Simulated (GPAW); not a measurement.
An input for GPAW 26.7.0 (Cs2AgSbBr6 (Fm-3m)):

```python
import json
import numpy as np
from gpaw.mpi import world
from gpaw import GPAW

calc = GPAW('gs.gpw').fixed_density(kpts={'size': (4, 4, 4), 'gamma': True},
    nbands=570,
    convergence={'bands': 489},
    txt='nscf.txt')
calc.write('full.gpw', mode='all')
res = {}
kpts = calc.get_ibz_k_points()
res['kpts'] = kpts
res['eigenvalues'] = [calc.get_eigenvalues(kpt=k) for k in range(len(kpts))]
res['n_electrons'] = calc.get_number_of_electrons()

if world.rank == 0:
    with open('result.json', 'w') as f:
        json.dump(res, f, default=lambda x: x.tolist())
```

```sh
mpirun -n 4 gpaw python run.py
```

The stored states that it reads are on a 4×4×4 mesh. It takes space group Fm-3m (No. 225, cubic). Conventional cell: a = 11.379 Å, b = 11.379 Å, c = 11.379 Å, α = 90.00°, β = 90.00°, γ = 90.00°. Nearest to Cs lie 12 Br at 4.02 Å. Nearest to Ag lie 6 Br at 2.86 Å. Sb has 6 Br at 2.83 Å nearest. Br has 1 Sb at 2.83 Å and 1 Ag at 2.86 Å and 4 Cs at 4.02 Å nearest. Farther neighbours and most contacts between anions are not listed.

Q: How long will it take on 4 MPI ranks of Arm Neoverse V1, shared host, and how much memory?

It took 12 min; on shared hardware allow 6.1 min to 25 min. Peak host memory was 2.7 GiB.

[Paths, hosts, dates, memory and timing lines, banners, echoed tables and standing remarks are left out of the program output.]

[Logs are printed without paths, hosts, clocks, repeated set-up lines and the standing remarks that a program may print on its own settings, such as how far it seeks lower states.]

[Runs of the session that timed out or met a known fault of the program may be left out.]

[Hosts, paths, dates, database ids (printed as entryN), source tags and the programs' standing remarks are cut or masked in the printed files.]
